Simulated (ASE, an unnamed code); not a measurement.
## Localised basis functions on C2/c (COD entry) CaAlF5, displaced supercell (56 atoms)

Wanted: errors and times of a linear-scaling basis for C2/c (COD entry) CaAlF5, displaced supercell (56 atoms). A setting counts as converged where the r.m.s. difference of forces stays under 1 % of the r.m.s. force.

Program: the unnamed code. Level of theory: Kohn-Sham DFT, PBE, PAW (set soft_2), plane waves. Results are calculated unless marked as measured.

This is a report of a sequence of runs, with most program output left out.

### 1. Set-up

The cell holds 56 atoms: 8 Ca, 8 Al and 40 F. Its edges and angles: a = 8.712 Å, b = 12.634 Å, c = 7.349 Å, α = 90.0°, β = 115.0°, γ = 90.0°. It derives from CaAlF5 (C2/c, COD entry), repeated 1×2×1. C2/c (COD entry) CaAlF5 (cell 8.712, 6.317, 7.349, 90, 115, 90), 1 x 2 x 1 conventional cells; every coordinate displaced by a Gaussian of 0.03 Å.

### 2. Plane-wave single point

The first run fixes the reference, at a cutoff of 420 eV.

File input.yaml:

```yaml
crystal:
  lattice:
    - [8.712, 0.0, 0.0]
    - [0.0, 12.634, 0.0]
    - [-3.11047, 0.0, 6.65829]
  atoms:
    - { symbol: Ca, position: [0.9968, 0.27247, 0.74443] }
    - { symbol: Ca, position: [0.49892, 0.02156, 0.75356] }
    - { symbol: Ca, position: [0.00468, 0.2301, 0.24973] }
    - { symbol: Ca, position: [0.50189, 0.47878, 0.24895] }
    - { symbol: Al, position: [0.0023, 0.00171, 0.49907] }
    - { symbol: Al, position: [0.99658, 0.99829, 0.00118] }
    - { symbol: Al, position: [0.49332, 0.24832, 0.49465] }
    - { symbol: Al, position: [0.49928, 0.25248, 0.99645] }
[... 44 atom lines left out ...]
    - { symbol: F, position: [0.72394, 0.75959, 0.62104] }
    - { symbol: F, position: [0.27798, 0.75747, 0.88667] }
    - { symbol: F, position: [0.22169, 0.50797, 0.61267] }
    - { symbol: F, position: [0.77299, 0.51225, 0.87691] }
kpoints:
  mp_grid: { grid: [1, 1, 2] }
hamiltonian:
  xc: pbe
scf:
  occupations: { method: fixed }
output:
  forces: true
  stress: true
  populations: intrinsic
  dos:
    method: { smearing: { sigma: 0.15 } }
    de: 0.1
    projected: { site_lists: { Al: [Al], Ca: [Ca], F: [F] } }
  eigenvalues: true
  write_density: true
  write_potential: true
  volumetric_format: npy
  elf: true
```

Command:

```bash
> dft run input.yaml --threads 4 --pin off --max-ram 8192MiB --backend cpu --events-out ev --progress --plain --runs-dir out
```

Wall time 16 s (4 threads of Arm Neoverse V1, shared host); peak memory 1.8 GiB.

The run gave:

```yaml
free_energy: -51264.8760 eV
free_energy_per_atom: -915.4442 eV/atom
scf_cycles: 8
pressure: 4.74 GPa
r_m_s_force_component: 0.5873 eV/Å
longest_force: 2.338 eV/Å
fermi_energy: 1.676 eV
spacing_of_highest_filled_and_lowest_empty_level: 7.048 eV
```

The r.m.s. force component of 0.59 eV/Å sets the scale for the differences below.

### 3. Support functions low

With localised support functions most steps grow linearly with size, though the diagonalisation grows faster unless the density matrix is cut; this run measures error and cost at this size. The level low gives here a grid of 54×72×48 points and a radius of 3.65 Å.

This step: Kohn-Sham DFT, PBE, PAW (set soft_2), localised support functions (low) (unnamed code).

input.yaml, the sections that differ from step 2:

```yaml
scf:
  occupations: { method: fixed }
  eigensolver: { kind: { support_functions: { accuracy: low } } }
  max_iter: 150
output:
  forces: true
  eigenvalues: true
# crystal, kpoints, hamiltonian: as in step 2
```

It took 1.7 min on 4 threads; peak memory 2.8 GiB; 6.6 min of CPU time.

The program notes that the band table was not solved further than the SCF left it and it switched symmetry off.

Keys that differ from the reference: support_functions.accuracy = "low" and scf.max_iter = 150.

Forces differ from the reference by 0.93 meV/Å r.m.s., 0.16 % of their size, well within a tolerance of 1 %; the energy by -5.8 meV/atom. It took 1.7 min and 11 cycles; the reference's time can't be set against it, since the two runs asked for unlike analyses.

### 4. Support functions medium

The level medium is asked for. Here it resolves to the same grid and radius as in the run with support functions low, so the basis is not new. Besides, the program derives a nominal cutoff of 631 eV for this run, against the reference's 420.

This step: Kohn-Sham DFT, PBE, PAW (set soft_2), localised support functions (medium) (unnamed code).

input.yaml, the sections that differ from step 3:

```yaml
scf:
  occupations: { method: fixed }
  eigensolver: { kind: { support_functions: { accuracy: medium } } }
  max_iter: 150
# crystal, kpoints, hamiltonian, output: as in step 3
```

Run time: 2 min. Hardware: 4 threads; peak memory 2.9 GiB; 7.8 min of CPU time.

Keys that differ from the reference: support_functions.accuracy = "medium" and scf.max_iter = 150.

Forces differ from the reference by 0.93 meV/Å r.m.s., 0.16 % of their size, well within a tolerance of 1 %; the energy by -5.8 meV/atom. It took 2 min and 13 cycles; the reference's time can't be set against it, since the two runs asked for unlike analyses.

### 5. Support functions medium, radius 3.1 Å

The radius confines each support function; a larger one gives more freedom and more work per atom.

input.yaml, the sections that differ from step 4:

```yaml
scf:
  occupations: { method: fixed }
  eigensolver: { kind: { support_functions: { accuracy: medium, radius: 3.1 } } }
  max_iter: 150
# crystal, kpoints, hamiltonian, output: as in step 4
```

Elapsed: 5 s, on 4 threads; peak memory 0.28 GiB.

The program refuses radii under 3.47 Å for these atoms at this level.

### 6. Support functions medium, radius 3.54 Å

The radius confines each support function; a larger one gives more freedom and more work per atom. Besides, the program derives a nominal cutoff of 631 eV for this run, against the reference's 420.

input.yaml, the sections that differ from step 5:

```yaml
scf:
  occupations: { method: fixed }
  eigensolver: { kind: { support_functions: { accuracy: medium, radius: 3.54 } } }
  max_iter: 150
# crystal, kpoints, hamiltonian, output: as in step 5
```

It took 1.9 min on 4 threads; peak memory 2.7 GiB.

Keys that differ from the reference: support_functions.accuracy = "medium", support_functions.radius = 3.54 and scf.max_iter = 150.

Forces differ from the reference by 0.98 meV/Å r.m.s., 0.17 % of their size, well within a tolerance of 1 %; the energy by -5.8 meV/atom. It took 1.9 min and 13 cycles; the reference's time can't be set against it, since the two runs asked for unlike analyses.

### 7. The ladder side by side

Each row is set against the plane-wave reference (Kohn-Sham DFT, PBE, PAW (set soft_2), plane waves; r.m.s. force component 0.587 eV/Å). Energies are set beside the reference only for runs with its functional, potentials and electron count. Times are for 4 threads of Arm Neoverse V1, shared host. The reference's time includes the DOS, ELF, the stress and grids, which some other runs skip.

| run | Δ force, r.m.s. (meV/Å) | share of r.m.s. force (%) | Δ energy (meV/atom) | Δ gap (eV) | cycles | time | host memory (GiB) |
| --- | --- | --- | --- | --- | --- | --- | --- |
| reference | - | - | - | - | 8 | 16 s | 1.8 |
| support functions low | 0.933 | 0.159 | -5.76 | 0.0011 | 11 | 1.7 min | 2.8 |
| support functions medium | 0.931 | 0.159 | -5.76 | -3.0e-4 | 13 | 2 min | 2.9 |
| support functions medium, radius 3.54 Å | 0.979 | 0.167 | -5.77 | -6.0e-4 | 13 | 1.9 min | 2.7 |

### 8. The reference in detail

With the settings judged, the reference run is read for its physics.

Neighbours are counted within 2.33 Å (F-Al), 2.93 Å (F-Ca).

Length of the force by element and coordination:

| element | coordination | atoms | mean length of the force (eV/Å) | spread | least | most |
| --- | --- | --- | --- | --- | --- | --- |
| Al | all | 8 | 1.39 | 0.482 | 0.511 | 2.16 |
| Ca | all | 8 | 0.559 | 0.283 | 0.0964 | 0.871 |
| F | all | 40 | 0.807 | 0.535 | 0.0839 | 2.34 |
| F | 2 | 16 | 0.849 | 0.615 | 0.192 | 2.34 |
| F | 3 | 24 | 0.779 | 0.472 | 0.0839 | 1.97 |

Intrinsic-atomic-orbital charges by element and coordination:

| element | coordination | atoms | mean charge (e) | spread | least | most |
| --- | --- | --- | --- | --- | --- | --- |
| Al | all | 8 | 1.44 | 0.0025 | 1.44 | 1.45 |
| Ca | all | 8 | 1.81 | 7.0e-4 | 1.81 | 1.81 |
| F | all | 40 | -0.651 | 0.0525 | -0.690 | -0.536 |
| F | 2 | 16 | -0.673 | 0.0066 | -0.684 | -0.663 |
| F | 3 | 24 | -0.637 | 0.0637 | -0.690 | -0.536 |

Density of states as counts of states in windows of 1 eV (from the Fermi level), total and the larger projections:

| from (eV) | to (eV) | total | F p | Ca p |
| --- | --- | --- | --- | --- |
| -18 | -17 | 42.9 | 0.7 | 40.0 |
| -17 | -16 | 4.9 | 0.1 | 4.4 |
| -16 | -7 | 0.0 | 0.0 | 0.0 |
| -7 | -6 | 0.9 | 0.8 | 0.0 |
| -6 | -5 | 11.1 | 9.2 | 0.0 |
| -5 | -4 | 11.1 | 9.6 | 0.0 |
| -4 | -3 | 43.1 | 39.6 | 0.2 |
| -3 | -2 | 59.1 | 56.9 | 0.2 |
| -2 | -1 | 66.9 | 65.5 | 0.2 |
| -1 | 0 | 46.4 | 45.9 | 0.0 |
| 0 | 1 | 1.4 | 1.4 | 0.0 |
| 1 | 5 | 0.0 | 0.0 | 0.0 |

With fixed occupations the program's Fermi level is the highest filled level; weight inside the gap is the broadening of levels at its edges.

Between -26 and -18 eV lie 80 more states.

The stored curve holds about 368 of the 384 electrons; the rest, give or take the few that broadening carries across the Fermi level, lie in deeper levels below its range.

The levels nearest the highest filled one (over half full), pooled over k-points and spins:

| level less the highest filled one (eV) | occupation |
| --- | --- |
| -0.183 | 2 |
| -0.117 | 2 |
| -0.102 | 2 |
| -0.0425 | 2 |
| -0.0143 | 2 |
| 0 | 2 |
| 7.05 | 0 |
| 8.25 | 0 |
| 8.31 | 0 |
| 8.36 | 0 |
| 8.43 | 0 |
| 8.49 | 0 |

Electrostatic potential energy in the bc plane at fractional x = 0.002, with atoms of Ca and Al and F within 0.2 Å of it. With pseudopotentials it is smooth inside the atoms' cores, unlike the true potential.

Ten even steps from '0' (-48 eV) to '9' (8 eV), each cell a mean:
```
767511389998448867766511289998546767
668844699889999876667732488889999876
889999987667899987789987887557899987
599999974113799842599999973014799843
289999962001689610289999861002699621
489999972001689721489999862002799731
899999986335799975789999985336899976
678966898778999876678965798788999987
767621499999778866767621389999768866
876511499997224767876621389997224767
866754799995113767767854699996113767
667999998897336876668999988898436876
778999865689889998778999865689999998
425998620258999998324998510158999998
112898400037999996112898400037999997
214898510048999998324898510048999998
668998743478999998768998753478999998
678999887888668987678999887888658986
767876899995115866667888999997213766
876622499994114767876732599996212668
```
Columns run along b (12.6 Å; values clipped at the 3rd and 97th percentile), rows up along c (7.3 Å). Atoms in or near the plane, at fractional coordinates: Ca at (0.27, 0.74), Ca at (0.23, 0.25), Al at (0.00, 0.50), Al at (0.00, 0.00), F at (0.47, 0.75), F at (0.03, 0.25), F at (0.36, 0.47), F at (0.35, 0.03), F at (0.14, 0.52), F at (0.14, 0.98), Ca at (0.77, 0.75), Ca at (0.73, 0.25), Al at (0.50, 0.51), Al at (0.50, 0.00) and more.

Valence density in the bc plane at fractional x = 0.002, with atoms of Ca and Al and F within 0.2 Å of it. It is the smooth field of the valence electrons, not physical close to the nuclei.

Ten even steps from '0' (0 e/Å³) to '9' (12 e/Å³), each cell a mean:
```
000169300000220000000169400000121000
000023100000000000000035200000000000
000000000000000000000001000000000000
200000001231000024100000001331000024
400000002553000169400000002552000169
300000002442000146200000002442000146
000000000110000001000000000110000001
000011000000000000000012100000000000
000157200000110000000157300000110000
000168300001462000000158400001462000
000023100001793000000013100001693000
000000000001341000000000000000341000
000000000000000000000000000000000000
242000023200000000342000023200000000
695000135410000001694000145410000001
463000134310000000352000134310000000
110000012100000000010000011100000000
000000000000110000000000000000110000
000011000002661000000000000001573000
000146200002872000000034200001693000
```
Columns run along b (12.6 Å), rows up along c (7.3 Å). Atoms in or near the plane, at fractional coordinates: Ca at (0.27, 0.74), Ca at (0.23, 0.25), Al at (0.00, 0.50), Al at (0.00, 0.00), F at (0.47, 0.75), F at (0.03, 0.25), F at (0.36, 0.47), F at (0.35, 0.03), F at (0.14, 0.52), F at (0.14, 0.98), Ca at (0.77, 0.75), Ca at (0.73, 0.25), Al at (0.50, 0.51), Al at (0.50, 0.00) and more.

Mean intrinsic-atomic-orbital charges: Al +1.44, Ca +1.81, F -0.65 e.

### 9. Local order

Bonds and neighbours are counted at the geometry of the runs.

Density 2.94 g/cm³, 13.09 Å³ an atom.

Pair distribution functions g(r), in bins of 0.2 Å:

| r (Å) | total | F-F | F-Al | F-Ca | Al-Al | Al-Ca | Ca-Ca |
| --- | --- | --- | --- | --- | --- | --- | --- |
| 1.60 | 0.20 | 0.00 | 0.97 | 0.00 | 0.00 | 0.00 | 0.00 |
| 1.80 | 2.29 | 0.00 | 11.20 | 0.00 | 0.00 | 0.00 | 0.00 |
| 2.00 | 0.25 | 0.00 | 1.23 | 0.00 | 0.00 | 0.00 | 0.00 |
| 2.20 | 0.98 | 0.00 | 0.00 | 4.79 | 0.00 | 0.00 | 0.00 |
| 2.40 | 1.54 | 1.45 | 0.00 | 3.92 | 0.00 | 0.00 | 0.00 |
| 2.60 | 2.08 | 3.73 | 0.00 | 0.85 | 0.00 | 0.00 | 0.00 |
| 2.80 | 0.29 | 0.56 | 0.00 | 0.00 | 0.00 | 0.00 | 0.00 |
| 3.00 | 0.32 | 0.63 | 0.00 | 0.00 | 0.00 | 0.00 | 0.00 |
| 3.20 | 0.77 | 1.50 | 0.00 | 0.00 | 0.00 | 0.00 | 0.00 |
| 3.40 | 0.81 | 1.10 | 0.00 | 0.00 | 0.00 | 6.20 | 0.00 |
| 3.60 | 0.71 | 1.15 | 0.00 | 0.00 | 4.11 | 0.00 | 2.04 |
| 3.80 | 1.06 | 0.57 | 0.74 | 1.77 | 1.29 | 3.96 | 3.23 |
| 4.00 | 0.89 | 0.36 | 1.51 | 0.81 | 0.00 | 5.53 | 0.00 |
| 4.20 | 1.68 | 1.30 | 2.90 | 2.04 | 0.00 | 0.00 | 0.00 |
| 4.40 | 1.91 | 1.10 | 2.52 | 4.07 | 0.00 | 0.00 | 0.00 |
| 4.60 | 0.83 | 0.81 | 1.96 | 0.09 | 0.00 | 0.00 | 0.00 |
| 4.80 | 0.66 | 0.45 | 1.19 | 0.91 | 0.00 | 0.00 | 0.00 |
| 5.00 | 0.52 | 0.58 | 0.04 | 0.89 | 0.00 | 0.00 | 1.77 |
| 5.20 | 0.68 | 1.11 | 0.30 | 0.03 | 0.00 | 0.16 | 2.02 |
| 5.40 | 1.85 | 2.16 | 0.35 | 0.94 | 10.05 | 4.84 | 4.06 |
| 5.60 | 0.94 | 1.05 | 0.61 | 1.23 | 0.00 | 0.00 | 1.42 |
| 5.80 | 0.90 | 1.21 | 0.19 | 1.12 | 0.00 | 0.00 | 0.83 |
| 6.00 | 0.82 | 0.89 | 1.05 | 0.73 | 0.00 | 0.00 | 0.00 |
| 6.20 | 0.89 | 1.05 | 0.91 | 0.33 | 0.93 | 1.88 | 0.69 |
| 6.40 | 1.23 | 1.56 | 1.16 | 0.53 | 0.90 | 1.09 | 1.13 |
| 6.60 | 0.90 | 0.49 | 2.23 | 0.86 | 0.00 | 0.64 | 0.00 |
| 6.80 | 1.10 | 0.18 | 2.58 | 2.21 | 0.00 | 0.00 | 1.36 |
| 7.00 | 0.65 | 0.58 | 0.65 | 1.05 | 0.00 | 0.00 | 0.19 |

Bonds by pair of elements; cutoffs follow the first minimum of g(r), held within bounds set by covalent radii, and pairs that aren't listed don't count as bonded:

| pair A-B | cutoff (Å) | bonds | mean length (Å) | spread (Å) | shortest (Å) | B about A | A about B |
| --- | --- | --- | --- | --- | --- | --- | --- |
| F-Al | 2.33 | 48 | 1.81 | 0.065 | 1.67 | 1.2 | 6 |
| F-Ca | 2.93 | 56 | 2.32 | 0.11 | 2.11 | 1.4 | 7 |

How many atoms have how many bonded neighbours:

| element | mean | 2 | 3 | 6 | 7 |
| --- | --- | --- | --- | --- | --- |
| Al | 6 | 0 | 0 | 8 | 0 |
| Ca | 7 | 0 | 0 | 0 | 8 |
| F | 2.6 | 16 | 24 | 0 | 0 |

For some of the pairs, g(r) has its first main peak near 2.55 Å (F-F), 1.80 Å (F-Al), 2.28 Å (F-Ca), 3.67 Å (Al-Al) and 3.72 Å (Ca-Ca). By these cutoffs all Al atoms have 6, all Ca atoms have 7 and 60 % of F atoms have 3 bonded neighbours.

Local excerpt of 10 atoms (numbers count through the whole input) about Ca3, one of the 8 Ca atoms; x, y, z are measured from there.

| atom | x | y | z | distance (Å) | bonds | intrinsic-atomic-orbital charge (e) | Fx | Fy | Fz (eV/Å) |
| --- | --- | --- | --- | --- | --- | --- | --- | --- | --- |
| Ca3 | 0.00 | 0.00 | 0.00 | 0.00 | 7 | 1.81 | -0.44 | -0.51 | -0.11 |
| F21 | 1.97 | 0.12 | 0.89 | 2.17 | 2 | -0.66 | -0.89 | 0.22 | -0.37 |
| F22 | -1.99 | 0.16 | -0.93 | 2.20 | 2 | -0.68 | -0.14 | -0.20 | 0.04 |
| F14 | 0.57 | 1.55 | -1.50 | 2.22 | 3 | -0.69 | 0.11 | 1.18 | -0.19 |
| F13 | -0.67 | 1.63 | 1.47 | 2.29 | 3 | -0.68 | 0.12 | -0.22 | 0.15 |
| F18 | 0.94 | -1.16 | -1.79 | 2.33 | 3 | -0.68 | 0.09 | 0.95 | -0.36 |
| F17 | -0.99 | -1.18 | 1.82 | 2.38 | 3 | -0.68 | -0.12 | 1.93 | 0.38 |
| F11 | -0.06 | -2.52 | 0.00 | 2.52 | 3 | -0.55 | 0.01 | -0.18 | -0.24 |
| Al5 | -0.80 | -2.89 | 1.66 | 3.42 | 6 | 1.45 | -0.49 | -0.75 | 0.04 |
| Al6 | 0.70 | -2.93 | -1.65 | 3.44 | 6 | 1.44 | 1.08 | 0.98 | 0.12 |

The column of bonds counts only the pairs F-Al within 2.33 Å, F-Ca within 2.93 Å; other neighbours, such as metal atoms beside each other in a compound, aren't counted, and periodic images can show an atom twice.

### 10. Summary of results

```yaml
free_energy_per_atom: -915.4442 eV/atom
density: 2.937 g/cm³
pressure: 4.74 GPa
r_m_s_force_component: 0.5873 eV/Å
spacing_of_highest_filled_and_lowest_empty_level: 7.048 eV
wall_time_of_the_4_dft_runs: 5.9 min
```

Against plane waves at 420 eV, the forces differ by 0.93 meV/Å (0.16 %) with support functions medium. At 56 atoms the fastest of the runs at a preset level, support functions low, takes roughly 6.3 times the time of plane waves (whose run also made extra analyses, so the like-for-like ratio is larger), in 11 SCF cycles against 8. Differences between support functions and plane waves include what basis error the plane-wave run still has.

The highest filled and lowest empty levels differ by 7.05 eV on the run's k-points; the mesh holds the band edges only if they fold onto it, so the gap at this level can be narrower or closed, while semilocal functionals tend to narrow gaps against experiment. Counting bonds as in the table, all Al atoms have 6, all Ca atoms have 7 and 60 % of F atoms have 3 bonded neighbours.

What to keep in mind: The geometry starts from published positions, was displaced at random and isn't relaxed at this level: its force components are 0.59 eV/Å r.m.s. The pressure of 4.7 GPa belongs to a cell and atoms that aren't relaxed at this level.

[Logs are printed without paths, hosts, clocks, repeated set-up lines and the standing remarks that a program may print on its own settings, such as how far it seeks lower states.]

[Hosts, paths, dates, database ids (printed as entryN), source tags and the programs' standing remarks are cut or masked in the printed files.]
